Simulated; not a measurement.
## CaF2 (Fluorite, Fm-3m): free strain along [001] against strain, fitted and tested on a withheld row

System: CaF2 (Fluorite, Fm-3m), 2 F and 1 Ca in the cell. From the study “CaF2 (Fluorite, Fm-3m) under uniaxial strain along [110]”.

Method: DFT LDA, scalar-relativistic, plane waves, PAW; PAW set soft_1. Settings shared by all rows: cutoff 420 eV, 8×8×8 k-mesh. The PAW files were made for PBE; the program adapts parts of them to the functional of the run, but their partial waves stay those of PBE, an approximation that was not tested in this session. Only the zone centre was solved, so an instability at another wavevector cannot show here.

Stress is positive in compression; energies are extrapolated to zero smearing, and E0 is that at rest; the edges not held and the atoms are relaxed in each cell.

The table, with one value held back:

| strain (%) | free strain along [001] (%) |
| --- | --- |
| -4 | 0.811 |
| -3 | 0.584 |
| -2 | 0.372 |
| -1 | 0.176 |
| 0 | 0.000 |
| 1 | ? |
| 2 | -0.319 |
| 3 | -0.455 |
| 4 | -0.577 |

**Question.** Fit the rows given and predict the free strain along [001] at strain = 1 %.

**Law.** A free edge answers a strain in proportion at first, so a cubic holds the ratio and its change. In symbols, y = c0 + c1 x + c2 x² + c3 x³, both in %, with free strain along [001] in %.

**Fit.** Least squares on 8 rows gives c0 = -0.0025331, c1 = -0.17241, c2 = 0.007454 and c3 = -7.0686e-5.

| strain (%) | computed | fit | computed − fit |
| --- | --- | --- | --- |
| -4 | 0.811 | 0.8109 | 0.0001 |
| -3 | 0.584 | 0.5837 | 0.0003 |
| -2 | 0.372 | 0.3727 | -0.0007 |
| -1 | 0.176 | 0.1774 | -0.0014 |
| 0 | 0.000 | -0.0025 | 0.0025 |
| 2 | -0.319 | -0.3181 | -0.0009 |
| 3 | -0.455 | -0.4546 | -0.0004 |
| 4 | -0.577 | -0.5774 | 0.0004 |

At zero strain the ratio is −c1 = 0.172, the Poisson ratio for this pair of directions.

**Prediction.** At strain = 1 % the law predicts -0.1676 %. The computed value is -0.169 %, 0.0014 below the prediction (0.9 % of it). The row lies between fitted rows, so this is an interpolation. The miss is 1.3 times the rms residual of the fit, 0.0011.

Measured cost of this study's runs, whether or not they are used above (LDA, CaF2, 3 atoms, k-mesh 8×8×8, cutoff 420 eV), all on 4 threads of Intel Xeon at 2.50GHz (Skylake/Cascade Lake), shared host:

| run | runs | wall time |
| --- | --- | --- |
| cell relaxation | 10 | 3.1 to 19 s each |
| DFPT phonons | 9 | 21 to 33 s each |

[Hosts, paths, dates, database ids (printed as entryN), source tags and the programs' standing remarks are cut or masked in the printed files.]
